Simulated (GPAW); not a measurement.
The Cl K edge of atom 2 in CaCl2 (Fm-3m), with 4 Ca at 2.91 Å (tetrahedral, site symmetry -43m), was computed in 2 ways: full core hole (charged cell) and no core hole. Program and functional: GPAW, LDA, Gaussian full width 0.9 eV up to 4 eV, rising linearly to 3.5 eV at 25 eV; cells of 3 and 12 atoms (the run without a hole in the smaller).

Each run is counted from its own lowest empty level or Fermi level and scaled to a mean of 1 over its first 20 eV.

```
E (eV)  run 1  run 2
  -2.0   0.00   0.00
  -1.0   0.00   0.00
   0.0   0.10   0.10
   1.0   0.48   0.85
   2.0   1.55   2.43
   3.0   1.18   1.07
   4.0   1.64   1.02
   5.0   0.80   0.75
   6.0   1.17   1.03
   7.0   1.14   1.03
   8.0   1.45   1.25
   9.0   1.02   0.83
  10.0   0.82   0.75
  11.0   0.93   0.63
  12.0   0.82   0.56
  13.0   0.69   0.72
  14.0   0.64   0.82
  15.0   0.68   0.87
  16.0   0.83   1.03
  17.0   0.99   1.17
  18.0   1.15   1.26
  19.0   1.25   1.23
  20.0   1.19   1.05
  21.0   1.07   0.95
  22.0   1.02   0.96
  23.0   0.98   0.97
  24.0   0.92   0.90
  25.0   0.85   0.79
  26.0   0.81   0.73
  27.0   0.79   0.74
  28.0   0.79   0.79
```

**Question.** Which run is which?

Run 1: no core hole (area from −2 to 6 eV 6.4, main maxima 2.2 eV (1.66), 3.7 eV (2.07), 8.0 eV (1.45) and 19.1 eV (1.25)). Run 2: full core hole (charged cell) (area from −2 to 6 eV 6.8, main maxima 1.8 eV (2.62), 3.5 eV (1.51), 7.8 eV (1.27) and 18.3 eV (1.27)). With each curve scaled to its own mean, the area from −2 to 6 eV with the hole is 6.8 against 6.4, and the centre of weight from −1 to 20 eV moves by -0.0 eV (first and strongest maxima below 20 eV: 2.2 eV (1.66), 3.7 eV (2.07) and 8.0 eV (1.45) without the hole, 1.8 eV (2.62), 3.5 eV (1.51) and 7.8 eV (1.27) with it); the shape changes all the same, by 29 % r.m.s.

Run times and hardware (GPAW, LDA, CaCl2, cutoff 430 eV), all on 4 MPI ranks of Intel Xeon Platinum 8488C (Sapphire Rapids), shared host:

| run | atoms | k-mesh | spectrum's k-mesh | empty bands | core hole | wall time |
| --- | --- | --- | --- | --- | --- | --- |
| SCF | 3 | 7×7×7 | – | – | – | 5.3 s |
| core-level spectrum | 3 | 7×7×7 | 6×6×6 | 48 | – | 8.8 s |
| core-level spectrum | 12 | 3×3×3 | 4×4×4 | 182 | FCH | 91 s |

[Banner, clock and machine lines of the logs are left out without a mark of their own.]

[Logs are printed without paths, hosts, clocks, repeated set-up lines and the standing remarks that a program may print on its own settings, such as how far it seeks lower states.]

[Hosts, paths, dates, database ids (printed as entryN), source tags and the programs' standing remarks are cut or masked in the printed files.]

[Lists of maxima count a maximum above −3 eV only where it reaches 4 % of the highest in the window and stands out from its surroundings by 2 % of it (1.5 % where it reaches 55 %); shoulders and weaker maxima are passed over, and of the rest the first, up to two pre-edge ones and the few strongest are named.]
